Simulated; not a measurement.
**Quasiparticle gap of Sb2Ru (Pnnm)**

How far does one-shot GW move the HSE06 gap of Sb2Ru (Pnnm)?

Method: HSE06, then G0W0 on it, plane waves, PAW.

**The experiments to reproduce.**

- Gap 0.29 eV: transport gap from activated resistivity above 250 K, current along c; electrical resistivity, Arrhenius fit; bulk crystal (single crystal grown by self-flux) (“Huge Thermoelectric Power Factor: FeSb2 versus FeAs2 and RuSb2”, 2009, arxiv:0910.0784).

Report form: the programs' logs are mostly left out.

In doubt: masses and optical values from hybrid runs of this build are listed as unsure (step 3), which bears on the screening that GW takes from such a start.

## 1. Starting point

Symmetry: Pnnm, No. 58, orthorhombic system. The conventional cell has a = 5.951 Å, b = 6.674 Å, c = 3.179 Å, α = 90.00°, β = 90.00°, γ = 90.00°. Nearest to Sb lie 3 Ru at 2.63 to 2.65 Å and 1 Sb at 2.86 Å. Ru has 6 Sb at 2.63 to 2.65 Å nearest. Farther neighbours are not listed.

The cell and positions come from the Crystallography Open Database and are kept as given unless a step says otherwise. Spin-orbit coupling is left out unless a step names it.

## 2. The starting point: HSE06

The screened hybrid is the usual rung above semilocal functionals: a quarter of exact exchange, cut off beyond a few ångström.

This step: DFT, HSE06, plane waves, PAW; PAW set soft_1.

Contents of input.yaml:

```yaml
crystal:
  lattice:
    - [5.9514, 0.0, 0.0]
    - [0.0, 6.6743, 0.0]
    - [0.0, 0.0, 3.179]
  atoms:
    - { symbol: Sb, position: [0.1812, 0.359, 0.0] }
    - { symbol: Sb, position: [0.8188, 0.641, 0.0] }
    - { symbol: Sb, position: [0.6812, 0.141, 0.5] }
    - { symbol: Sb, position: [0.3188, 0.859, 0.5] }
    - { symbol: Ru, position: [0.0, 0.0, 0.0] }
    - { symbol: Ru, position: [0.5, 0.5, 0.5] }
kpoints:
  mp_grid: { grid: [4, 2, 4] }
  band_path:
    path:
      - [0.0, 0.0, 0.0]
      - [0.5, 0.0, 0.0]
      - [0.5, 0.5, 0.0]
      - [0.0, 0.5, 0.0]
      - [0.0, 0.0, 0.5]
      - [0.5, 0.0, 0.5]
      - [0.5, 0.5, 0.5]
      - [0.0, 0.5, 0.5]
      - [0.0, 0.0, 0.3]
      - [0.0, 0.25, 0.25]
    npoints: 1
hamiltonian:
  xc: hse06
  pseudopotentials: { kind: paw, paw: { folder: soft_1 } }
scf:
  occupations: { method: fixed }
  n_extra_bands: 6
output:
  eigenvalues: true
```

The run is started by

```sh
> dft run input.yaml --threads 4 --pin off --max-ram 138240MiB --backend cuda --events-out ev --progress --plain --runs-dir out --devices 1 --max-vram 26GiB
```

The job ended after 20 s (1 × NVIDIA H100 80GB HBM3 (shared by 3 runs) with 4 threads of AMD EPYC 7R13 (Zen 3), shared host; peak memory 1.5 GiB; 39 s of CPU time).

This step gave:

```yaml
gap: 0.4863 eV
valence_top_at: R
conduction_bottom_at: k = (0.000, 0.000, 0.250)
least_direct_gap: 0.9438 eV
exact_exchange_fraction: 0.25
```

The gap is indirect, with the least direct gap 0.46 eV higher.

## 3. One-shot GW

Now the one-shot GW correction: screening in the RPA, then the self-energy of the levels asked for. This step takes hard PAW files.

This step: G0W0 on HSE06, plane waves, PAW.

Contents of input.yaml:

```yaml
crystal:
  lattice:
    - [5.9514, 0.0, 0.0]
    - [0.0, 6.6743, 0.0]
    - [0.0, 0.0, 3.179]
  atoms:
    - { symbol: Sb, position: [0.1812, 0.359, 0.0] }
    - { symbol: Sb, position: [0.8188, 0.641, 0.0] }
    - { symbol: Sb, position: [0.6812, 0.141, 0.5] }
    - { symbol: Sb, position: [0.3188, 0.859, 0.5] }
    - { symbol: Ru, position: [0.0, 0.0, 0.0] }
    - { symbol: Ru, position: [0.5, 0.5, 0.5] }
kpoints:
  mp_grid: { grid: [4, 4, 6] }
hamiltonian:
  xc: hse06
  pseudopotentials: { kind: paw, source: dft }
scf:
  occupations: { method: fixed }
gw:
  n_empty_bands: 750
  ecut_chi: 190.0
  qp_bands: [v2, c2]
  qp_kpoints: band_edges
  screening: { model: contour_deformation }
```

It took 9.8 min on 1 × NVIDIA H100 80GB HBM3 (shared by 3 runs) with 4 threads; peak memory 8.3 GiB; 16 min of CPU time.

Numbers from this step:

```
bands summed                                 : 808
RPA ε∞ on this mesh (eigenvalues)            : 13.49, 16.44, 18.64
plane waves in the screening matrix          : 769
q-points in the mesh                         : 96
G0W0 gap on the mesh                         : 0.9070 eV
k of the valence top                         : -0.5, -0.5, -0.5
k of the conduction bottom                   : 0, 0, 0.3333
starting gap on the mesh                     : 0.6312 eV
Z at the valence top                         : 0.7982
Z at the conduction bottom                   : 0.7474
least direct G0W0 gap on the computed points : 1.356 eV
```

The gap on the mesh goes from 0.63 eV to 0.91 eV, a correction of +0.28 eV. Between the two edge states, bare exchange in place of the xc potential would open the gap by 4.44 eV, and correlation takes back 4.17 eV. The start differs from the 0.49 eV found before because this mesh misses an edge (the files differ too).

Limits: finite bands, cutoff and mesh; no spin polarisation; d states lean on the start; no spin-orbit coupling; coarse k mesh. v1 is the top filled band, c1 the lowest empty one. The levels before and after the correction (eV, zero at the valence-band top of each column):

```tsv
	conduction bottom	valence top
HSE06	0.63	0.00
G0W0	0.91	0.00
```

```tsv
	level	occupation	energy (eV)
HSE06	(0 0 0.333) v2	2	-1.233
HSE06	(0 0 0.333) v1	2	-1.050
HSE06	(0 0 0.333) c1	0	0.631
HSE06	(0 0 0.333) c2	0	1.167
HSE06	(-0.5 -0.5 -0.5) v2-v1	2	0.000
HSE06	(-0.5 -0.5 -0.5) c1-c2	0	1.338
G0W0	(0 0 0.333) v2	2	-1.233
G0W0	(0 0 0.333) v1	2	-0.449
G0W0	(0 0 0.333) c1	0	0.907
G0W0	(0 0 0.333) c2	0	1.285
G0W0	(-0.5 -0.5 -0.5) v2-v1	2	0.000
G0W0	(-0.5 -0.5 -0.5) c1-c2	0	1.567
```

Mean over the mesh in bins of 0.25 1/Å. Static inverse dielectric function, diagonal against length of q+G:

length of q+G (Å⁻¹), static inverse dielectric function, diagonal and a bar:
```
     0.31      0.089 
     0.51      0.127 #
     0.76      0.189 ###
     1.01      0.260 ######
     1.26      0.333 ########
     1.51      0.408 ###########
     1.75      0.478 #############
     2.00      0.543 ###############
     2.25      0.602 #################
     2.50      0.654 ###################
     2.75      0.700 #####################
     3.00      0.742 ######################
     3.25      0.779 #######################
     3.50      0.813 ########################
     3.75      0.843 #########################
     4.00      0.868 ##########################
     4.25      0.889 ###########################
     4.50      0.906 ############################
     4.75      0.919 ############################
     5.00      0.931 ############################
     5.25      0.941 #############################
     5.50      0.949 #############################
     5.75      0.956 #############################
     6.00      0.962 #############################
     6.25      0.968 ##############################
     6.50      0.973 ##############################
     6.75      0.977 ##############################
     6.97      0.980 ##############################
```

The parts of the quasiparticle energy at the two band edges (eV; QP = start + Σx + Σc − Vxc):

```tsv
run	edge	start	Σx	Σc	Vxc	Z	QP
G0W0	valence top	15.94	-16.36	0.64	-15.57	0.80	15.78
G0W0	conduction bottom	16.57	-17.86	-3.52	-21.51	0.75	16.69
```

For a hybrid start, Vxc holds its share of exact exchange.

## 4. Results

```
HSE06 gap            : 0.49 eV, indirect
G0W0 gap on the mesh : 0.91 eV, from k = (-0.500, -0.500, -0.500) to k = (0.000, 0.000, 0.333)
GW settings          : 4×4×6 mesh, 750 empty bands, screening to 190 eV, hard PAW files
known limits         : not at the basis limit; no spin polarisation; d states lean on the start; no spin-orbit coupling; coarse k mesh
```

**Reading.** The starting gap on the GW mesh lies 0.14 eV above that of the first step, which used other files or more points, so the gap over the zone is lower by roughly that much. G0W0 changes the gap by +0.28 eV, from 0.63 eV to 0.91 eV on the mesh: the valence edge shifts by −0.15 eV and the conduction edge by +0.12 eV on the run's own scale. Z is 0.80 and 0.75 at the edges, as usual for well-defined quasiparticles. The GW step took 9.8 min, about 30 times the 20 s of the HSE06 step. Bands and cutoff are finite, so the gap is not at the basis limit. The miss can reach some tenths of an eV and take either sign; the mesh is an error of its own. Against experiment, by G0W0@HSE06: the gap of 0.91 eV lies +0.62 eV from the measured 0.29 eV (transport, 2009). The calculation has static nuclei and no excitons; a measured gap holds zero-point and thermal motion, which mostly lowers it. The 4×4×6 mesh is coarse for this cell (its supercell is 19 Å along the shortest edge). The RPA ε∞ on it, from the HSE06 start, is 13.49, 16.44 and 18.64; such meshes misread the long-range screening, most where the gap is narrow. The runs have no spin polarisation. For a closed low-spin shell that is the natural state; where a d or f shell is open it is a constraint, and the gap is then not the crystal's own. With d states at the gap, one-shot GW leans hard on its start. The many-body steps are scalar-relativistic: spin-orbit coupling is not in them.

[Paths, hosts, dates, memory and timing lines, banners, echoed tables and standing remarks are left out of the program output.]

[Logs are printed without paths, hosts, clocks, repeated set-up lines and the standing remarks that a program may print on its own settings, such as how far it seeks lower states.]

[Runs of the session that timed out or met a known fault of the program may be left out.]

[Cells called generated may have been cut or substituted from an entry of the Crystallography Open Database or the Materials Project.]

[Hosts, paths, dates, database ids (printed as entryN), source tags and the programs' standing remarks are cut or masked in the printed files.]
